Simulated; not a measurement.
# The valence band of IrO2 as photoemission sees it, part 2 of 3

Aim: the valence spectrum of IrO2 from He I to hard X-rays, and which orbitals make each feature.

What experiments report for this system:
- Band energy, d-band center of the valence band photoemission spectrum relative to the Fermi level: -2.78 eV (valence band photoemission, background-corrected; rutile Ir oxide reference; Centroid computed from the measured valence band spectrum; occupied states only, includes O 2p contribution, depends on background and integration range). “Sub-10-nm-sized Au@AuxIr1−x metal-core/alloy-shell nanoparticles as highly durable catalysts for acidic water splitting”, 2024, pmc:10914371.
- Spin–orbit splitting, Ir 4f core level splitting (4f5/2 - 4f7/2), approximate: 3 eV (XPS, monochromatic Al K-alpha; sintered polycrystalline pellet, fractured in vacuum; core-level 4f splitting from peak positions, not a valence band splitting). “Anomalies in the electronic structure of a 5d transition metal oxide, IrO2”, 2021, arxiv:2109.12330.

DFT, PBE, plane-wave PAW, default files, scalar-relativistic (the session's first sound run).

So far. Step 2 (The base run): At this lattice the functional leaves a pressure of 5.0 GPa, which widens the bands against the functional's own equilibrium. The starting moments died away, so the state found is non-magnetic. At the Fermi level the DOS is 3.03 states/eV a cell, and on the broadened curves Ir 5d holds 56 % of the total there.

### 3. With spin–orbit coupling

This step: DFT, PBE, plane-wave PAW, default files, with spin-orbit coupling.

Spin–orbit coupling splits and shifts levels of heavy atoms, so the bands are solved again with spinors.

input.yaml

```yaml
crystal:
  lattice:
    - [4.5051, 0.0, 0.0]
    - [0.0, 4.5051, 0.0]
    - [0.0, 0.0, 3.1586]
  atoms:
    - { symbol: Ir, position: [0.5, 0.5, 0.5], spin: 0.6, spin_axis: [0, 0, 1] }
    - { symbol: Ir, position: [0.0, 0.0, 0.0], spin: 0.6, spin_axis: [0, 0, -1] }
    - { symbol: O, position: [0.8077, 0.1923, 0.5] }
    - { symbol: O, position: [0.6923, 0.6923, 0.0] }
    - { symbol: O, position: [0.1923, 0.8077, 0.5] }
    - { symbol: O, position: [0.3077, 0.3077, 0.0] }
magnetization:
  noncollinear: true
  spin_orbit: true
kpoints:
  mp_grid: { grid: [6, 6, 8] }
  band_path:
    path:
      - [[0.0, 0.0, 0.0], [0.0, 0.5, 0.0], [0.5, 0.5, 0.0], [0.0, 0.0, 0.0], [0.0, 0.0, 0.5], [0.0, 0.5, 0.5], [0.5, 0.5, 0.5], [0.0, 0.0, 0.5]]
      - [[0.0, 0.5, 0.0], [0.0, 0.5, 0.5]]
      - [[0.5, 0.5, 0.0], [0.5, 0.5, 0.5]]
    npoints: 10
scf:
  occupations: { method: fermi_dirac, width: 0.02 }
  n_extra_bands: 32
hamiltonian:
  xc: pbe
  pseudopotentials: { kind: paw_fr }
output:
  forces: true
  stress: true
  dos:
    projected: true
    de: 0.05
    e_range: [-30, 12]
    nscf_kmesh: { grid: [10, 10, 14] }
    method: { smearing: { sigma: 0.08, scheme: gaussian } }
  fatbands: true
```

Started as:

```console
dft run input.yaml --threads 2 --pin off --max-ram 4096MiB --backend cpu --events-out ev --progress --plain --runs-dir out
```

Wall time 4.9 min (2 threads of Arm Neoverse V2, shared host); peak memory 1.1 GiB; 9.8 min of CPU time.

Numbers from this step:

* free energy: -26199.1812 eV
* energy at zero smearing: -26199.1788 eV
* smearing term TS: 0.004808 eV
* Fermi energy: 14.50 eV
* pressure: 6.458 GPa
* share of occupied states in no projected shell: 0.0054 of the occupied states in the window
* DOS at the Fermi level: 2.712 states/eV/cell

The electronic bands at the labelled points (eV, zero at the Fermi level; # counts the bands kept):

| point | #29 | #30 | #31 | #32 | #33 | #34 | #35 | #36 |
| --- | --- | --- | --- | --- | --- | --- | --- | --- |
| Γ | -2.35 | -2.35 | -2.27 | -2.27 | -1.90 | -1.90 | 0.89 | 0.89 |
| halfway | -1.88 | -1.88 | -1.70 | -1.70 | -1.29 | -1.29 | 0.79 | 0.79 |
| X | -1.37 | -1.37 | -1.37 | -1.37 | -0.25 | -0.25 | -0.25 | -0.25 |
| halfway | -1.74 | -1.74 | -1.74 | -1.74 | 0.00 | 0.00 | 0.00 | 0.00 |
| M | -2.20 | -2.20 | -2.20 | -2.20 | 0.20 | 0.20 | 0.20 | 0.20 |
| halfway | -1.75 | -1.75 | -1.35 | -1.35 | -0.78 | -0.78 | 0.61 | 0.61 |
| Γ | -2.35 | -2.35 | -2.27 | -2.27 | -1.90 | -1.90 | 0.89 | 0.89 |
| halfway | -1.75 | -1.75 | -0.71 | -0.71 | -0.70 | -0.70 | 0.69 | 0.69 |
| Z | -0.80 | -0.80 | -0.80 | -0.80 | 0.26 | 0.26 | 0.26 | 0.26 |
| halfway | -1.63 | -1.63 | -1.31 | -1.31 | 0.23 | 0.23 | 0.57 | 0.57 |
| R | -2.00 | -2.00 | -1.68 | -1.68 | 0.31 | 0.31 | 0.67 | 0.67 |
| halfway | -1.95 | -1.95 | -1.59 | -1.59 | -0.03 | -0.03 | 0.31 | 0.31 |
| A | -1.30 | -1.30 | -1.30 | -1.30 | -0.45 | -0.45 | -0.45 | -0.45 |
| halfway | -1.79 | -1.79 | -1.00 | -1.00 | -0.41 | -0.41 | 0.68 | 0.68 |
| Z | -0.80 | -0.80 | -0.80 | -0.80 | 0.26 | 0.26 | 0.26 | 0.26 |
| jump to X | -1.37 | -1.37 | -1.37 | -1.37 | -0.25 | -0.25 | -0.25 | -0.25 |
| halfway | -1.24 | -1.24 | -0.97 | -0.97 | -0.28 | -0.28 | 0.16 | 0.16 |
| R | -2.00 | -2.00 | -1.68 | -1.68 | 0.31 | 0.31 | 0.67 | 0.67 |
| jump to M | -2.20 | -2.20 | -2.20 | -2.20 | 0.20 | 0.20 | 0.20 | 0.20 |
| halfway | -1.23 | -1.23 | -1.23 | -1.23 | -0.41 | -0.41 | -0.41 | -0.41 |
| A | -1.30 | -1.30 | -1.30 | -1.30 | -0.45 | -0.45 | -0.45 | -0.45 |

Of the projections kept (Ir s, Ir d, O s, O p, not projected), the largest for each band there; the rest of the weight can lie on other orbitals:

| point | #29 | #30 | #31 | #32 | #33 | #34 | #35 | #36 |
| --- | --- | --- | --- | --- | --- | --- | --- | --- |
| Γ | O p 1.00 | O p 1.00 | Ir d 0.98 | Ir d 0.98 | Ir d 0.88 | Ir d 0.88 | Ir d 0.75 | Ir d 0.75 |
| X | Ir d 0.69 | Ir d 0.69 | Ir d 0.69 | Ir d 0.69 | Ir d 0.63 | Ir d 0.63 | Ir d 0.63 | Ir d 0.63 |
| M | Ir d 0.95 | Ir d 0.95 | Ir d 0.95 | Ir d 0.95 | Ir d 0.53 | Ir d 0.53 | Ir d 0.53 | Ir d 0.53 |
| Γ | O p 1.00 | O p 1.00 | Ir d 0.98 | Ir d 0.98 | Ir d 0.88 | Ir d 0.88 | Ir d 0.75 | Ir d 0.75 |
| Z | Ir d 0.57 | Ir d 0.57 | Ir d 0.57 | Ir d 0.57 | Ir d 0.54 | Ir d 0.54 | Ir d 0.54 | Ir d 0.54 |
| R | Ir d 0.97 | Ir d 0.97 | Ir d 0.97 | Ir d 0.97 | Ir d 0.51 | Ir d 0.51 | Ir d 0.56 | Ir d 0.56 |

Maxima picked by a test of local sharpness, so broad peaks and shoulders can be missing; peaks within 0.45 eV of a curve's cut are left out. Valence peaks, by row:

| photon energy (eV) | binding energy (eV) | height (% of the maximum within 13 eV) | main shell | its share (%) |
| --- | --- | --- | --- | --- |
| 40.8 | 19.6 | 22.91 | O 2s | 69.14 |
| 40.8 | 8 | 81.99 | O 2p | 56.05 |
| 40.8 | 5.45 | 68.49 | O 2p | 68.96 |
| 40.8 | 1.85 | 100 | Ir 5d | 81.7 |
| 40.8 | 0.35 | 40.02 | Ir 5d | 65.68 |
| 1487 | 19.55 | 52.94 | O 2s | 83.98 |
| 1487 | 8 | 45.64 | Ir 5d | 94.76 |
| 1487 | 5.4 | 27.81 | Ir 5d | 91.16 |
| 1487 | 1.85 | 100 | Ir 5d | 98.56 |
| 1487 | 0.35 | 32.36 | Ir 5d | 97.99 |
| 2150 | 19.6 | 42.13 | O 2s | 79.25 |
| 2150 | 8 | 45.03 | Ir 5d | 96.39 |
| 2150 | 5.35 | 27.02 | Ir 5d | 94.36 |
| 2150 | 1.85 | 100 | Ir 5d | 98.92 |
| 2150 | 0.35 | 32.25 | Ir 5d | 98.7 |
| 5415 | 19.6 | 33.73 | O 2s | 72.29 |
| 5415 | 8 | 44.98 | Ir 5d | 96.39 |
| 5415 | 5.35 | 26.57 | Ir 5d | 95.84 |
| 5415 | 1.85 | 100 | Ir 5d | 98.81 |
| 5415 | 0.35 | 32.14 | Ir 5d | 98.9 |

Spectra as before, but with a recipe of its own (widths, and in some runs the light), which changes peak heights and what is resolved: Gaussian 0.45 eV, Lorentzian 0.05 eV plus 0.03 times the binding energy, linear light, analyser at 0°, Fermi edge at 77 K; some photon energies differ too.

The two runs compared:

| quantity | this run | base run | difference |
| --- | --- | --- | --- |
| DOS at the Fermi level (states/eV/cell) | 2.712 | 3.032 | -0.320 |

The starting moments have collapsed: the run ends non-magnetic.

### 4. With a Hubbard U

This step: DFT, PBE+U, plane-wave PAW, default files, scalar-relativistic.

Semilocal functionals spread d and f electrons too much; a Hubbard U localises them.

Edit input.yaml of step 3 so:

```diff
@@ -6,4 +6,4 @@
   atoms:
-    - { symbol: Ir, position: [0.5, 0.5, 0.5], spin: 0.6, spin_axis: [0, 0, 1] }
-    - { symbol: Ir, position: [0.0, 0.0, 0.0], spin: 0.6, spin_axis: [0, 0, -1] }
+    - { symbol: Ir, position: [0.5, 0.5, 0.5], spin: 0.6 }
+    - { symbol: Ir, position: [0.0, 0.0, 0.0], spin: -0.6 }
     - { symbol: O, position: [0.8077, 0.1923, 0.5] }
@@ -13,4 +13,3 @@
 magnetization:
-  noncollinear: true
-  spin_orbit: true
+  spin_polarized: true
 kpoints:
@@ -25,6 +24,7 @@
   occupations: { method: fermi_dirac, width: 0.02 }
-  n_extra_bands: 32
+  n_extra_bands: 16
 hamiltonian:
   xc: pbe
-  pseudopotentials: { kind: paw_fr }
+  pseudopotentials: { kind: paw }
+  hubbard: [{ species: Ir, l: d, u_eff: 2 }]
 output:
@@ -37,3 +37,2 @@
     nscf_kmesh: { grid: [10, 10, 14] }
-    method: { smearing: { sigma: 0.08, scheme: gaussian } }
   fatbands: true
```

Run time: 2.3 min. Hardware: 2 threads; peak memory 1.2 GiB.

Numbers from this step:

```
free energy                                    : -26132.1747 eV
energy at zero smearing                        : -26132.1729 eV
smearing term TS                               : 0.003464 eV
Fermi energy                                   : 14.07 eV
pressure                                       : 5.651 GPa
share of occupied states in no projected shell : 0.005 of the occupied states in the window
DOS at the Fermi level                         : 2.971 states/eV/cell
```

Electronic bands along the path, in eV, zero at the Fermi level; # counts the bands kept:

| point | up #15 | up #16 | up #17 | up #18 | down #15 | down #16 | down #17 | down #18 |
| --- | --- | --- | --- | --- | --- | --- | --- | --- |
| Γ | -2.61 | -2.52 | -2.03 | 1.26 | -2.61 | -2.52 | -2.03 | 1.26 |
| halfway | -2.00 | -1.77 | -1.53 | 0.77 | -2.00 | -1.77 | -1.53 | 0.77 |
| X | -1.42 | -1.42 | -0.32 | -0.32 | -1.42 | -1.42 | -0.32 | -0.32 |
| halfway | -1.94 | -1.94 | 0.00 | 0.00 | -1.94 | -1.94 | 0.00 | 0.00 |
| M | -2.65 | -2.65 | 0.23 | 0.23 | -2.65 | -2.65 | 0.23 | 0.23 |
| halfway | -1.88 | -1.40 | -0.83 | 0.60 | -1.88 | -1.40 | -0.83 | 0.60 |
| Γ | -2.61 | -2.52 | -2.03 | 1.26 | -2.61 | -2.52 | -2.03 | 1.26 |
| halfway | -1.87 | -0.71 | -0.71 | 0.65 | -1.87 | -0.71 | -0.71 | 0.65 |
| Z | -0.70 | -0.70 | 0.21 | 0.21 | -0.70 | -0.70 | 0.21 | 0.21 |
| halfway | -1.50 | -1.50 | 0.42 | 0.42 | -1.50 | -1.50 | 0.42 | 0.42 |
| R | -2.27 | -2.27 | 0.55 | 0.55 | -2.27 | -2.27 | 0.55 | 0.55 |
| halfway | -2.14 | -2.14 | 0.16 | 0.16 | -2.14 | -2.14 | 0.16 | 0.16 |
| A | -1.21 | -1.21 | -0.57 | -0.57 | -1.21 | -1.21 | -0.57 | -0.57 |
| halfway | -2.12 | -0.97 | -0.41 | 0.67 | -2.12 | -0.97 | -0.41 | 0.67 |
| Z | -0.70 | -0.70 | 0.21 | 0.21 | -0.70 | -0.70 | 0.21 | 0.21 |
| jump to X | -1.42 | -1.42 | -0.32 | -0.32 | -1.42 | -1.42 | -0.32 | -0.32 |
| halfway | -1.23 | -1.23 | -0.09 | -0.09 | -1.23 | -1.23 | -0.09 | -0.09 |
| R | -2.27 | -2.27 | 0.55 | 0.55 | -2.27 | -2.27 | 0.55 | 0.55 |
| jump to M | -2.65 | -2.65 | 0.23 | 0.23 | -2.65 | -2.65 | 0.23 | 0.23 |
| halfway | -1.30 | -1.30 | -0.42 | -0.42 | -1.30 | -1.30 | -0.42 | -0.42 |
| A | -1.21 | -1.21 | -0.57 | -0.57 | -1.21 | -1.21 | -0.57 | -0.57 |

Of the projections kept (Ir s, Ir d, O s, O p, not projected), the largest for each band there; the rest of the weight can lie on other orbitals:

| point | up #15 | up #16 | up #17 | up #18 | down #15 | down #16 | down #17 | down #18 |
| --- | --- | --- | --- | --- | --- | --- | --- | --- |
| Γ | Ir d 1.00 | Ir d 0.74 | O p 1.00 | Ir d 0.52 | Ir d 1.00 | Ir d 0.74 | O p 1.00 | Ir d 0.52 |
| X | Ir d 0.64 | Ir d 0.64 | Ir d 0.57 | Ir d 0.57 | Ir d 0.64 | Ir d 0.64 | Ir d 0.57 | Ir d 0.57 |
| M | Ir d 0.99 | Ir d 0.99 | O p 0.52 | O p 0.52 | Ir d 0.99 | Ir d 0.99 | O p 0.52 | O p 0.52 |
| Γ | Ir d 1.00 | Ir d 0.74 | O p 1.00 | Ir d 0.52 | Ir d 1.00 | Ir d 0.74 | O p 1.00 | Ir d 0.52 |
| Z | Ir d 0.53 | Ir d 0.53 | O p 0.53 | O p 0.53 | Ir d 0.53 | Ir d 0.53 | O p 0.53 | O p 0.53 |
| R | Ir d 0.98 | Ir d 0.98 | O p 0.51 | O p 0.51 | Ir d 0.98 | Ir d 0.98 | O p 0.51 | O p 0.51 |

The two runs compared:

| quantity | this run | base run | difference |
| --- | --- | --- | --- |
| DOS at the Fermi level (states/eV/cell) | 2.9711 | 3.032 | -0.0609 |

The starting moments have collapsed: the run ends non-magnetic.

### 5. With LDA

This step: DFT, LDA, plane-wave PAW, default files, scalar-relativistic.

The run is repeated with LDA on the same cell, to see how much the levels hang on the functional.

Edit input.yaml of step 4 so:

```diff
@@ -26,5 +26,4 @@
 hamiltonian:
-  xc: pbe
+  xc: lda
   pseudopotentials: { kind: paw }
-  hubbard: [{ species: Ir, l: d, u_eff: 2 }]
 output:
```

Run time: 61 s. Hardware: 2 threads; peak memory 0.78 GiB; 2 min of CPU time.

This step gave:

```yaml
free_energy: -25543.1085 eV
energy_at_zero_smearing: -25543.1064 eV
smearing_term_ts: 0.004149 eV
fermi_energy: 14.06 eV
pressure: -11.43 GPa
share_of_occupied_states_in_no_projected_shell: 0.0054 of the occupied states in the window
dos_at_the_fermi_level: 2.997 states/eV/cell
```

The electronic bands at the labelled points (eV, zero at the Fermi level; # counts the bands kept):

| point | up #15 | up #16 | up #17 | up #18 | down #15 | down #16 | down #17 | down #18 |
| --- | --- | --- | --- | --- | --- | --- | --- | --- |
| Γ | -2.38 | -2.33 | -2.26 | 0.75 | -2.38 | -2.33 | -2.26 | 0.75 |
| halfway | -1.76 | -1.67 | -1.49 | 0.75 | -1.76 | -1.67 | -1.49 | 0.75 |
| X | -1.29 | -1.29 | -0.31 | -0.31 | -1.29 | -1.29 | -0.31 | -0.31 |
| halfway | -1.80 | -1.80 | -0.02 | -0.02 | -1.80 | -1.80 | -0.02 | -0.02 |
| M | -2.40 | -2.40 | 0.20 | 0.20 | -2.40 | -2.40 | 0.20 | 0.20 |
| halfway | -1.64 | -1.27 | -0.85 | 0.58 | -1.64 | -1.27 | -0.85 | 0.58 |
| Γ | -2.38 | -2.33 | -2.26 | 0.75 | -2.38 | -2.33 | -2.26 | 0.75 |
| halfway | -1.63 | -0.72 | -0.72 | 0.65 | -1.63 | -0.72 | -0.72 | 0.65 |
| Z | -0.70 | -0.70 | 0.24 | 0.24 | -0.70 | -0.70 | 0.24 | 0.24 |
| halfway | -1.48 | -1.48 | 0.43 | 0.43 | -1.48 | -1.48 | 0.43 | 0.43 |
| R | -1.75 | -1.75 | 0.53 | 0.53 | -1.75 | -1.75 | 0.53 | 0.53 |
| halfway | -1.75 | -1.75 | 0.16 | 0.16 | -1.75 | -1.75 | 0.16 | 0.16 |
| A | -1.24 | -1.24 | -0.52 | -0.52 | -1.24 | -1.24 | -0.52 | -0.52 |
| halfway | -1.76 | -0.98 | -0.41 | 0.69 | -1.76 | -0.98 | -0.41 | 0.69 |
| Z | -0.70 | -0.70 | 0.24 | 0.24 | -0.70 | -0.70 | 0.24 | 0.24 |
| jump to X | -1.29 | -1.29 | -0.31 | -0.31 | -1.29 | -1.29 | -0.31 | -0.31 |
| halfway | -1.04 | -1.04 | -0.07 | -0.07 | -1.04 | -1.04 | -0.07 | -0.07 |
| R | -1.75 | -1.75 | 0.53 | 0.53 | -1.75 | -1.75 | 0.53 | 0.53 |
| jump to M | -2.40 | -2.40 | 0.20 | 0.20 | -2.40 | -2.40 | 0.20 | 0.20 |
| halfway | -1.23 | -1.23 | -0.45 | -0.45 | -1.23 | -1.23 | -0.45 | -0.45 |
| A | -1.24 | -1.24 | -0.52 | -0.52 | -1.24 | -1.24 | -0.52 | -0.52 |

Of the projections kept (Ir s, Ir d, O s, O p, not projected), the largest for each band there; the rest of the weight can lie on other orbitals:

| point | up #15 | up #16 | up #17 | up #18 | down #15 | down #16 | down #17 | down #18 |
| --- | --- | --- | --- | --- | --- | --- | --- | --- |
| Γ | Ir d 0.99 | O p 0.99 | Ir d 0.78 | Ir d 0.74 | Ir d 0.99 | O p 0.99 | Ir d 0.78 | Ir d 0.74 |
| X | Ir d 0.72 | Ir d 0.72 | Ir d 0.61 | Ir d 0.61 | Ir d 0.72 | Ir d 0.72 | Ir d 0.61 | Ir d 0.61 |
| M | Ir d 1.00 | Ir d 1.00 | Ir d 0.52 | Ir d 0.52 | Ir d 1.00 | Ir d 1.00 | Ir d 0.52 | Ir d 0.52 |
| Γ | Ir d 0.99 | O p 0.99 | Ir d 0.78 | Ir d 0.74 | Ir d 0.99 | O p 0.99 | Ir d 0.78 | Ir d 0.74 |
| Z | Ir d 0.59 | Ir d 0.59 | Ir d 0.52 | Ir d 0.52 | Ir d 0.59 | Ir d 0.59 | Ir d 0.52 | Ir d 0.52 |
| R | Ir d 0.99 | Ir d 0.99 | Ir d 0.53 | Ir d 0.53 | Ir d 0.99 | Ir d 0.99 | Ir d 0.53 | Ir d 0.53 |

Maxima picked by a test of local sharpness, so broad peaks and shoulders can be missing; peaks within 0.45 eV of a curve's cut are left out. Valence peaks, by row:

| photon energy (eV) | binding energy (eV) | height (% of the maximum within 13 eV) | main shell | its share (%) |
| --- | --- | --- | --- | --- |
| 40.8 | 19.35 | 8.661 | O 2s | 54.42 |
| 40.8 | 8.05 | 50.85 | Ir 5d | 51.36 |
| 40.8 | 5.4 | 45.59 | O 2p | 61.8 |
| 40.8 | 1.7 | 100 | Ir 5d | 88.25 |
| 40.8 | 0.3 | 36.93 | Ir 5d | 71.79 |
| 60 | 19.3 | 17.13 | O 2s | 77.96 |
| 60 | 8.05 | 62.95 | O 2p | 61.2 |
| 60 | 5.45 | 60.49 | O 2p | 73.03 |
| 60 | 1.7 | 100 | Ir 5d | 81.48 |
| 60 | 0.3 | 40.82 | Ir 5d | 59.97 |
| 1487 | 19.35 | 21.59 | O 2s | 79.26 |
| 1487 | 8.05 | 31.35 | Ir 5d | 93.06 |
| 1487 | 5.15 | 21.88 | Ir 5d | 89.6 |
| 1487 | 1.7 | 100 | Ir 5d | 98.58 |
| 1487 | 0.3 | 30.45 | Ir 5d | 97.27 |
| 5415 | 19.35 | 14.21 | O 2s | 65.7 |
| 5415 | 8.05 | 30.41 | Ir 5d | 96.34 |
| 5415 | 5.15 | 20.49 | Ir 5d | 96.08 |
| 5415 | 1.7 | 100 | Ir 5d | 99 |
| 5415 | 0.3 | 30.07 | Ir 5d | 98.91 |

Spectra as before, but with a recipe of its own (widths, and in some runs the light), which changes peak heights and what is resolved: Gaussian 0.1 eV, Lorentzian 0.1 eV plus 0.08 times the binding energy, unpolarised light, analyser at 54.7°, Fermi edge at 20 K; some photon energies differ too.

Side by side:

| quantity | this run | base run | difference |
| --- | --- | --- | --- |
| DOS at the Fermi level (states/eV/cell) | 2.9971 | 3.032 | -0.0349 |

The starting moments have collapsed: the run ends non-magnetic.

[end of part 2 of 3]

[Logs are printed without paths, hosts, clocks, repeated set-up lines and the standing remarks that a program may print on its own settings, such as how far it seeks lower states.]

[Hosts, paths, dates, database ids (printed as entryN), source tags and the programs' standing remarks are cut or masked in the printed files.]

[Maps of the electrostatic potential energy from the program leave out the sawtooth potential of an applied field or a dipole correction, so their vacuum need not be flat; work functions include it.]

[Peak lists hold at most the 14 tallest peaks of each spectrum; further lines can be left out.]
